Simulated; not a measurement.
# Sn_Ga (0) in a 54-atom cell of GaP (F-43m)

Wanted: the geometry of Sn_Ga at charge 0 in GaP (F-43m), and the states that it brings. We take a cell of 54 host atoms with 1 Ga taken out and 1 Sn put in.

Program: an electronic-structure code. Level of theory: plane-wave PAW DFT, r2SCAN and HSE06; relaxation and single points of a defect supercell. Results are calculated unless marked as measured.

### Step 1. The structure

The cell holds 54 atoms: 26 Ga, 27 P and 1 Sn. Cell: a = 11.565 Å, b = 11.565 Å, c = 11.565 Å, α = 60.0°, β = 60.0°, γ = 60.0°. It derives from GaP (space group F-43m). Nearest the centre at fractional (0.667, 0.333, 0.667): Sn47 at 0.00 Å, P24 at 2.36 Å, P40 at 2.36 Å, P28 at 2.36 Å, P22 at 2.36 Å, Ga41 at 3.85 Å, Ga11 at 3.85 Å, Ga5 at 3.85 Å.

Structure file:

```xyz
54
Lattice="0.0000 8.1774 8.1774 8.1774 0.0000 8.1774 8.1774 8.1774 0.0000" Properties=species:S:1:pos:R:3 pbc="T T T"
Ga    0.0000    0.0000    0.0000
P     4.0887    4.0887    4.0887
Ga    2.7258    2.7258    0.0000
P     6.8145    6.8145    4.0887
Ga    5.4517    5.4517    0.0000
P     9.5404    9.5404    4.0887
Ga    2.7258    0.0000    2.7258
P     6.8145    4.0887    6.8145
Ga    5.4516    2.7258    2.7258
P     9.5403    6.8145    6.8145
Ga    8.1774    5.4517    2.7258
P    12.2662    9.5404    6.8145
Ga    5.4517    0.0000    5.4517
P     9.5404    4.0887    9.5404
Ga    8.1774    2.7258    5.4517
P    12.2662    6.8145    9.5404
Ga   10.9033    5.4517    5.4517
P    14.9920    9.5404    9.5404
Ga    0.0000    2.7258    2.7258
P     4.0887    6.8145    6.8145
Ga    2.7258    5.4516    2.7258
P     6.8145    9.5403    6.8145
Ga    5.4517    8.1774    2.7258
P     9.5404   12.2662    6.8145
Ga    2.7258    2.7258    5.4516
P     6.8145    6.8145    9.5403
Ga    5.4516    5.4516    5.4516
P     9.5403    9.5403    9.5403
Ga    8.1774    8.1774    5.4516
P    12.2662   12.2662    9.5403
Ga    5.4517    2.7258    8.1774
P     9.5404    6.8145   12.2662
Ga    8.1774    5.4516    8.1774
P    12.2662    9.5403   12.2662
Ga   10.9033    8.1774    8.1774
P    14.9920   12.2662   12.2662
Ga    0.0000    5.4517    5.4517
P     4.0887    9.5404    9.5404
Ga    2.7258    8.1774    5.4517
P     6.8145   12.2662    9.5404
Ga    5.4517   10.9033    5.4517
P     9.5404   14.9920    9.5404
Ga    2.7258    5.4517    8.1774
P     6.8145    9.5404   12.2662
Ga    5.4516    8.1774    8.1774
P     9.5403   12.2662   12.2662
Sn    8.1774   10.9033    8.1774
P    12.2662   14.9920   12.2662
Ga    5.4517    5.4517   10.9033
P     9.5404    9.5404   14.9920
Ga    8.1774    8.1774   10.9033
P    12.2662   12.2662   14.9920
Ga   10.9033   10.9033   10.9033
P    14.9920   14.9920   14.9920
```

Known beforehand: the electronic dielectric constant, 10.68, and the static one, 12.72, computed on the host (DFPT, PBEsol).

The cell's shortest repeat is 11.6 Å.

Spin is on, and the cell's moment is fixed at 1 μB.

### Step 2. Relaxing the atoms, r2SCAN

Each atom starts 0.05 Å or so off its site in a random direction: a symmetric start keeps its symmetry, and would miss off-centre moves and Jahn–Teller distortions. Forces are taken on a 2×2×2 shifted mesh. The electron count is odd, so at least one spin is unpaired; this run locks the moment at 1 μB.

Contents of q0_M1.relax/input.yaml:

```yaml
crystal:
  lattice:
    - [0.0, 2.7258125, 2.7258125]
    - [2.7258125, 0.0, 2.7258125]
    - [2.7258125, 2.7258125, 0.0]
  atoms:
    - { symbol: Ga, position: [0.0, 0.0, 0.0] }
    - { symbol: P, position: [0.75, 0.75, 0.75] }
  supercell: [3, 3, 3]
  defects: [{ substitution: { at: 46, symbol: Sn } }]
basis:
  ecutwfc: 500
  xc_grid: 2
hamiltonian:
  xc: r2scan
  pseudopotentials: { kind: paw, paw: { folder: soft_1 } }
kpoints:
  mp_grid: { grid: [2, 2, 2], shift: [0.5, 0.5, 0.5] }
magnetization:
  spin_polarized: true
  initial_magnetization: 1
  spin_locking: { lock_magnetization: hard }
scf:
  occupations: { method: fixed }
  max_iter: 100
output:
  forces: true
  charged_corrections:
    epsilon: 10.68
    static_epsilon: 12.72
    defect_position: [0.666667, 0.333333, 0.666667]
relax:
  f_tol: 0.02
  max_steps: 60
  random_displacement: { amplitude: 0.05, seed: 2585 }
checkpoint:
  write: "../q0_M1.relax.run"
  compress: false
  write_wavefunctions: true
  write_every: 100000
```

Run with:

```
dft run input.yaml --threads 32 --pin off --max-ram 84787MiB --backend cuda --events-out ev --progress --plain --runs-dir out --max-vram 78GiB
```

Numbers of over 12 decimals in the logs are rounded to 6 here.

The log of the run:

```text
[... repeated set-up lines and file paths are left out, and long positions are rounded to six places ...]
Warning: This run holds its total moment fixed (magnetization.spin_locking.lock_magnetization: hard) and mixes its density by anderson or broyden (scf.mixing.algorithm, typed or taken by auto). [...]
Engine: dft, aarch64-unknown-linux-gnu
Pseudopotentials: kind: paw
Pseudopotential: Ga, paw, valence charge 13, recommended cutoff 500 eV (meta_gga), soft_1/Ga.paw
Pseudopotential: P, paw, valence charge 5, recommended cutoff 500 eV (meta_gga), soft_1/P.paw
Pseudopotential: Sn, paw, valence charge 14, recommended cutoff 500 eV (meta_gga), soft_1/Sn.paw
Functional definition: r2SCAN
  parameter k0 = 0.174
  parameter k1 = 0.065
  parameter a1 = 4.9479
  exchange = r2scan_x(k0 = k0, k1 = k1, a1 = a1)
  correlation = r2scan_c
[...]
Crystal: 54 atoms, lattice volume = 1093.658 Å³
Basis set: ecut = 500 eV, 27725 PW (Γ), exchange–correlation on 180×180×180 points (8 copies of the dense FFT grid, shifted against one another)
Bands: 298, of which v1, the nominal top of the filled ones, is band 244 counted from 1 (243 counted from 0)
Symmetry: 1 space group operations
k-points: 4 of 8 (time reversal used)
Non-local potential: Ga, projectors of the file, l = 0: 2, l = 1: 2, l = 2: 3, l = 3: 1
Non-local potential: P, projectors of the file, l = 0: 2, l = 1: 2, l = 2: 1
Non-local potential: Sn, projectors of the file, l = 0: 2, l = 1: 2, l = 2: 2, l = 3: 1
PAW form: soft (Blöchl's): semilocal exchange-correlation on the pseudo side does not see the compensation charge
PAW frozen core: Ga, regenerated for the run's functional (the file was generated under x = pbe(κ = 0.804, μ = 0.219515), c = pbe(β = 0.066725))
PAW frozen core: P, regenerated for the run's functional (the file was generated under x = pbe(κ = 0.804, μ = 0.219515), c = pbe(β = 0.066725))
PAW frozen core: Sn, regenerated for the run's functional (the file was generated under x = pbe(κ = 0.804, μ = 0.219515), c = pbe(β = 0.066725))
PAW one-centre angular grid: Ga, 590 points (default); XC on 160 Gauss nodes
PAW one-centre angular grid: P, 302 points (default); XC on 160 Gauss nodes
PAW one-centre angular grid: Sn, 590 points (default); XC on 160 Gauss nodes
Initial density: superposition of atomic densities (chi_scale 0.1, normalization cell)
Starting moments: Σ|m| = 1 μB on 54 of 54 sites
Initial wavefunctions: pseudopotential atomic-orbital guess
[...]
Functional: x = r2scan, c = r2scan; τ floored in thin density (d = 2e-4 eV/Å³)
SCF iter   1: F=—  HF=-125108.587856 eV  |Δ(HF+E_count)|=         —  Δρ=2.50e-2 (↑2.37e-2 ↓2.50e-2)  dr2=2.34e1  dr2_τ=1.37e-1  dr2_m=1.93e-2  M=1.000 μB ∫|m|=1.006 μB  Hψ=8492
preconditioner: auto → Resta (q_TF=auto, 2.384 Å⁻¹)  ε∞=4.0  [insulator: Δε(μ)=0.017 eV  Ē_g=14.366 eV  n_scr=258 (ndim 8)  ℏωp=24.8 eV  f_vac=0.000  ε∞_Penn≈4.0]
spin=Collinear: Resta preconditioning applied to the charge; magnetization (m = ρ↑ − ρ↓) channel mixes plain (no charge-response kernel on spin).
SCF iter   2: F=—  HF=-125107.413993 eV  |Δ(HF+E_count)|=    1.17e0  Δρ=1.86e-2 (↑1.86e-2 ↓1.84e-2)  dr2=1.16e1  dr2_τ=1.49e-2  dr2_m=6.93e-4  M=1.000 μB ∫|m|=1.035 μB  Hψ=2650  κ⁻¹=1.0e0(r=1)
[...]
SCF iter  11: F=-125107.699434 eV  HF=-125107.699428 eV  |Δ(HF+E_count)|=   1.16e-5  Δρ=1.10e-5 (↑1.06e-5 ↓1.10e-5)  dr2=2.71e-6  dr2_τ=3.80e-8  dr2_m=2.64e-8  M=1.000 μB ∫|m|=1.044 μB  Hψ=6950
SCF 1 converged in 11 iterations: F = -125107.699434 eV  dr2 = 2.71e-6
  greatest PAW one-centre occupation: 0.993 electrons in one spin orbital (limit 2), on the Ga atom at site 36 (counted from 0), in its partial waves of l = 2
relax step   1: F+E_penalty+E_count = -125107.69943411 eV  Δ(F+E_penalty+E_count) = +0.000e0 eV  max|allowed force component| = 2.121e0 eV/Å  Δτ_max = 0.0000 Å  (11 SCF iters, dr2 threshold 1.00e-5 eV, accepted)
[... the SCF cycles and remarks between the steps are left out from here to the last step ...]
relax step   2: F+E_penalty+E_count = -125109.25294088 eV  Δ(F+E_penalty+E_count) = -1.554e0 eV  max|allowed force component| = 4.117e-1 eV/Å  Δτ_max = 0.1965 Å  (8 SCF iters, dr2 threshold 1.00e-4 eV, accepted)
relax step   3: F+E_penalty+E_count = -125109.38690119 eV  Δ(F+E_penalty+E_count) = -1.340e-1 eV  max|allowed force component| = 6.097e-2 eV/Å  Δτ_max = 0.0487 Å  (8 SCF iters, dr2 threshold 1.06e-5 eV, accepted)
relax step   4: F+E_penalty+E_count = -125109.37980785 eV  Δ(F+E_penalty+E_count) = +7.093e-3 eV  max|allowed force component| = 1.590e-1 eV/Å  Δτ_max = 0.0598 Å  (11 SCF iters, rejected (line search))
[...]
SCF 5 converged in 10 iterations: F = -125109.389034 eV  dr2 = 6.89e-9
relax step   5: F+E_penalty+E_count = -125109.38903406 eV  Δ(F+E_penalty+E_count) = -2.133e-3 eV  max|allowed force component| = 7.251e-3 eV/Å  Δτ_max = 0.0154 Å  (10 SCF iters, accepted)
[...]
NSCF: frozen V_eff on 4 k-points
the band table was solved once a step of the walk had ended and its energy, with any forces and stress, was formed, with the checks that follow a solve (11788 applications of the Hamiltonian). They found nothing against the state; [...]
[...]
iter 1 solved again at ethr=1.46e-12 eV; its pass at ethr=3.10e-3 eV (dr2=7.10e-9 eV) is discarded
SCF iter   1: F=—  HF=-125109.389034 eV  |Δ(HF+E_count)|=         —  Δρ=4.38e-7 (↑4.38e-7 ↓4.38e-7)  dr2=6.90e-9  dr2_τ=2.18e-11  dr2_m=4.84e-10  M=1.000 μB ∫|m|=1.047 μB  Hψ=8572
[...]
SCF iter   2: F=-125109.389034 eV  HF=-125109.389034 eV  |Δ(HF+E_count)|=   2.76e-9  Δρ=2.90e-7 (↑2.90e-7 ↓2.82e-7)  dr2=3.66e-9  dr2_τ=8.34e-12  dr2_m=3.31e-11  M=1.000 μB ∫|m|=1.047 μB  Hψ=4813
SCF 6 converged in 2 iterations: F = -125109.389034 eV  dr2 = 3.66e-9
[...]
NSCF: frozen V_eff on 4 k-points
the band table was solved once a step of the walk had ended and its energy, with any forces and stress, was formed, with the checks that follow a solve (8572 applications of the Hamiltonian). They found nothing against the state; [...]
SCF converged after 2 iterations
Stability not checked: this state was not tested for a lower state beside it, because the mixer in use, unlike msr1, does not test its closes by its own steps (another_mixer; see scf.mixing.algorithm and scf.lower_state_search)
Magnetization: 1.0000 μB (244.0000 up, 243.0000 down)
Absolute magnetization: 1.0451 μB (∫|ρ↑−ρ↓|, with the PAW one-centre terms)
Spin contamination: 0.0008 ħ² per cell (⟨S²⟩ above its minimum at these occupations)
Per-site moments (μB) at R_I (Å): [(0.00275868, 0.972133), (0.00644487, 0.965259), (0.0025853, 0.972148), [... 6 left out ...]
Free energy (F): -125109.389034 eV
Harris-Foulkes:  -125109.389034 eV  (|F-HF|=1.67e-9)
Internal energy: -125109.389034 eV  (E = F + TS)
E sigma→0 (E₀):  -125109.389034 eV
Fermi energy:    8.926936 (↑ 8.926936, ↓ 6.864595) eV
--- Per-component energies (eV) ---
  E_band       = -1838.140923
  E_kinetic    = 4924.147693
  E_local      = -44804.837784  (includes V_loc(G=0)·N_el)
  E_nonlocal   = -1357.456426
  E_hartree    = 27065.963656
  E_xc         = -3454.528731
  E_vxc        = -3354.950497  (∫ρ·V_xc dr)
  E_paw        = -71862.228959  (= ΣΔE_a)
  E_vpaw       = -11538.718881  (= ΣTr[D̂ρ^β])
  E_aug_tail   = 0.000897  (compensation charges beyond the density's cutoff)
  E_vtau       = 161.746795  (kinetic-family band-sum trace: ∫τ·v_τ [+ j·A + Jᵃ·Aᵃ] dr)
  E_ewald      = -35601.752262
  E_core_change = -18.697118  (= ΣΔE_core)
  E_smearing   = -0.000000  (= −TS)
  E_closure    = 0.000000  (closes the sum)
  Σ components = -125109.389034   (vs F -125109.389034, Δ=0.00e0)
--- Forces (eV/Å), atoms counted from 1 ---
  atom   1  Ga    -0.00119815    -0.00035785     0.00116666
  atom   2  P     -0.00017630    -0.00138271    -0.00214075
  [... 2 atoms left out ...]
  atom   5  Ga    -0.00042887    -0.00088942    -0.00027476
  [... 1 atom left out ...]
  [... 48 more lines of this table ...]
  max |Σ_I F_I| component: 3.05e-4 eV/Å
--- Band table (eV; the first three rows and the last of 8) ---
  k-point 0 ↑: bands = ["-15.0570", "-15.0559", "-15.0557", "-14.9859", "-14.9858", "-8.0864", "-8.0796", "-8.0793", "-8.0770", "-8.0759", [... rest cut ...]
  k-point 1 ↑: bands = ["-15.0570", "-15.0559", "-15.0557", "-14.9859", "-14.9858", "-8.0889", "-8.0837", "-8.0823", "-8.0791", "-8.0754", [... rest cut ...]
--- Relaxed structure (5 steps of the walk, 4 accepted, 0 SCFs on fresh bases) ---
  F+E_penalty+E_count = -125109.38903406 eV   max|allowed force component| = 7.251e-3 eV/Å
  atoms:
    - { symbol: Ga, position: [0.000210, -0.000781, 0.000254] }
    - { symbol: P, position: [0.250577, 0.249393, 0.250608] }
    [... 2 atoms left out ...]
    - { symbol: Ga, position: [0.002816, -0.005227, 0.667689] }
    [... 1 atom left out ...]
  [... 48 more lines of this table ...]
```

It took 19 s on 1 × NVIDIA GB200 with 32 threads of Arm Neoverse V2, shared host; peak memory 5.1 GiB.

Relaxation path:

```tsv
step	energy less that of the first step (eV)	largest force component (eV/Å)
1	0.0000	2.1209
2	-1.5535	0.4117
3	-1.6875	0.0610
4	-1.6804	0.1590
5	-1.6896	0.0073
```

Relaxation step 4 was tried and not accepted.

The atoms that moved most (Å, from the sites as typed, ahead of the random displacement, the mean shift of all atoms taken out):

```tsv
atom	dx	dy	dz	length
P24	0.085	0.085	-0.109	0.162
P28	0.085	-0.107	0.085	0.160
P40	-0.107	0.084	0.084	0.160
P22	-0.059	-0.058	-0.060	0.102
Sn47	0.030	0.030	0.028	0.051
Ga37	-0.019	0.032	-0.034	0.050
Ga25	0.031	-0.019	-0.033	0.049
Ga35	0.031	-0.033	-0.017	0.049
```

The largest force component ends at 0.0073 eV/Å, within the tolerance of 0.02 eV/Å. The energy fell by 1.69 eV, counted from the randomly displaced start.

Neighbours of Sn47 at the end:

```tsv
atom	distance (Å)
P40	2.504
P28	2.504
P24	2.504
P22	2.514
Ga43	3.850
Ga11	3.851
Ga53	3.852
Ga25	3.900
Ga5	3.900
Ga51	3.900
Ga35	3.901
Ga9	3.901
Ga37	3.901
Ga45	3.918
Ga29	3.918
Ga41	3.919
```

### Step 3. Single point on the relaxed structure

This run also reports how far each state near the gap is spread, and the spin density at the nuclei.

Contents of q0_M1.semi/input.yaml:

```yaml
crystal:
  checkpoint: "../q0_M1.relax.run"
  host: checkpoint
basis:
  ecutwfc: 500
  xc_grid: 2
hamiltonian:
  xc: r2scan
  pseudopotentials: { kind: paw, paw: { folder: soft_1 } }
kpoints:
  mp_grid: { grid: [2, 2, 2], shift: [0.5, 0.5, 0.5] }
magnetization:
  spin_polarized: true
  initial_magnetization: 1
  spin_locking: { lock_magnetization: hard }
scf:
  occupations: { method: fixed }
  max_iter: 100
output:
  forces: true
  charged_corrections:
    epsilon: 10.68
    static_epsilon: 12.72
    defect_position: [0.666667, 0.333333, 0.666667]
  eigenvalues: true
  eigenstates: { localisation: true }
  efg: {}
checkpoint:
  read: "../q0_M1.relax.run"
  write: "../q0_M1.semi.run"
  compress: false
  write_wavefunctions: false
  write_every: 100000
```

The log of the run:

```text
[...]
crystal.checkpoint: the structure is that of <dir>, a `relax` run, at its step 5: its result, under r2scan at a charge of 0 e; 54 atoms read, 0 with a starting moment; crystal.structure_sha256 for this input is
Sn: output.efg is read without spin–orbit coupling, which moves field gradients at and beside such atoms by some per cent and up to a factor of two; PAW files take it under magnetization.noncollinear and magnetization.spin_orbit
[...]
device memory: the entry about to start is reckoned to put 24.9 GiB on a device that reports 158.0 GiB free (of which the cap on the GPU budget leaves the run 78.0 GiB)
GPU FFT provider: cuFFT
GPU libraries: cuBLAS 13.8.1, cuFFT 12.4.0, cuSOLVER 12.3.2
GPU matrix products: emulated (plane waves: as basis.precision tells), large ones in fixed point in workspaces of 1.00 GiB
Crystal: 54 atoms, lattice volume = 1093.658 Å³
Basis set: ecut = 500 eV, 27725 PW (Γ), exchange–correlation on 180×180×180 points (8 copies of the dense FFT grid, shifted against one another)
Bands: 298, of which v1, the nominal top of the filled ones, is band 244 counted from 1 (243 counted from 0)
Symmetry: 1 space group operations
[...]
k-points: 4 of 8 (time reversal used)
[...]
Stability of the state it starts from, as read at its close in the collinear treatment: not read, because the mixer in use, unlike msr1, does not test its closes by its own steps (another_mixer); its run was given moments
Starting moments: Σ|m| = 1 μB on 54 of 54 sites; this step starts from the density that it was given
[...]
GPU buffer pool allocated for 729000 grid points (all kernels)
GPU transforms: local potential and band sums: pruned to the plane-wave sphere, on 90×90×90
[...]
SCF iter   1: F=—  HF=-125109.389034 eV  |Δ(HF+E_count)|=         —  Δρ=2.90e-7 (↑2.90e-7 ↓2.81e-7)  dr2=3.63e-9  dr2_τ=8.35e-12  dr2_m=3.43e-11  M=1.000 μB ∫|m|=1.047 μB  Hψ=5877
[...]
SCF iter   2: F=-125109.389034 eV  HF=-125109.389034 eV  |Δ(HF+E_count)|=  7.57e-10  Δρ=2.14e-7 (↑2.14e-7 ↓2.12e-7)  dr2=2.08e-9  dr2_τ=4.75e-12  dr2_m=2.87e-12  M=1.000 μB ∫|m|=1.047 μB  Hψ=4364
SCF 1 converged in 2 iterations: F = -125109.389034 eV  dr2 = 2.08e-9
[...]
this state was not tested for a lower state beside it, because the mixer in use, unlike msr1, does not test its closes by its own steps (another_mixer; see scf.mixing.algorithm and scf.lower_state_search)
SCF converged after 2 iterations
Magnetization: 1.0000 μB (244.0000 up, 243.0000 down)
Absolute magnetization: 1.0451 μB (∫|ρ↑−ρ↓|, with the PAW one-centre terms)
[...]
Per-site moments (μB) at R_I (Å): [(0.00275867, 0.972133), (0.00644485, 0.965259), (0.00258529, 0.972148), [... 6 left out ...]
Free energy (F): -125109.389034 eV
[...]
Internal energy: -125109.389034 eV  (E = F + TS)
E sigma→0 (E₀):  -125109.389034 eV
Fermi energy:    8.926936 (↑ 8.926936, ↓ 6.864595) eV
[...]
--- Forces (eV/Å), atoms counted from 1 ---
  atom   1  Ga    -0.00119771    -0.00035813     0.00116701
  atom   2  P     -0.00017625    -0.00138284    -0.00214064
  [... 4 atoms left out ...]
  [... 48 more lines of this table ...]
  max |Σ_I F_I| component: 3.05e-4 eV/Å
--- PAW observables at the nuclei: V_zz in 10²¹ V/m², potentials from the cell's mean, atoms counted from 1 ---
  [...]
--- Band table (eV; the first three rows and the last of 8) ---
[...]
```

The job ended after 7.4 s (1 × NVIDIA GB200 with 32 threads; peak memory 3.3 GiB; 1.8 min of CPU time).

States next to the filling edge at the first k-point, on the run's own zero (eigenstates.tsv). The participation number counts the atoms that a state is spread over, of 54; bands count from 0.

```tsv
spin	band	energy (eV)	occupation	participation	largest share on	share
down	237	6.034	1.00	39.4	P6	0.04
down	238	6.115	1.00	46.7	P14	0.03
down	239	6.287	1.00	45.5	P54	0.03
down	240	6.288	1.00	45.5	P44	0.03
down	241	6.864	1.00	42.7	P18	0.03
down	242	6.865	1.00	42.7	P8	0.03
down	243	8.929	0.00	21.5	Sn47	0.13
down	244	9.114	0.00	49.9	Ga13	0.03
down	245	9.133	0.00	52.6	Sn47	0.03
down	246	9.133	0.00	52.6	Sn47	0.03
down	247	9.309	0.00	37.1	Sn47	0.08
up	238	6.099	1.00	46.3	P14	0.03
up	239	6.279	1.00	45.4	P54	0.03
up	240	6.279	1.00	45.4	P44	0.03
up	241	6.854	1.00	42.7	P18	0.03
up	242	6.855	1.00	42.7	P8	0.03
up	243	8.787	1.00	16.2	Sn47	0.16
up	244	9.083	0.00	49.8	Ga13	0.03
up	245	9.099	0.00	51.8	Sn47	0.04
up	246	9.100	0.00	51.8	Sn47	0.04
up	247	9.243	0.00	43.0	Sn47	0.07
up	248	9.405	0.00	38.9	Sn47	0.04
```

Under r2SCAN at the first k-point of a 2×2×2 shifted mesh, the highest filled state is spin up, spread over 16 of 54 atoms, and the lowest empty one, 0.14 eV above it, is spin down, spread over 22 of 54 atoms.

The largest moments in the atoms' spheres: Sn47 0.04, P24 0.03, P28 0.03, P40 0.03, P22 0.01, P32 0.01 μB.

(Continued in part 2 of 2.)

[Logs are printed without paths, hosts, clocks, repeated set-up lines and the standing remarks that a program may print on its own settings, such as how far it seeks lower states.]

[Hosts, paths, dates, database ids (printed as entryN), source tags and the programs' standing remarks are cut or masked in the printed files.]

[A defect's name tells the site on which it was built; relaxed atoms can leave that site.]

[For some hosts the program warned that the k-mesh of the response run may be too coarse for force constants and the static dielectric constant; such warnings are not shown here.]
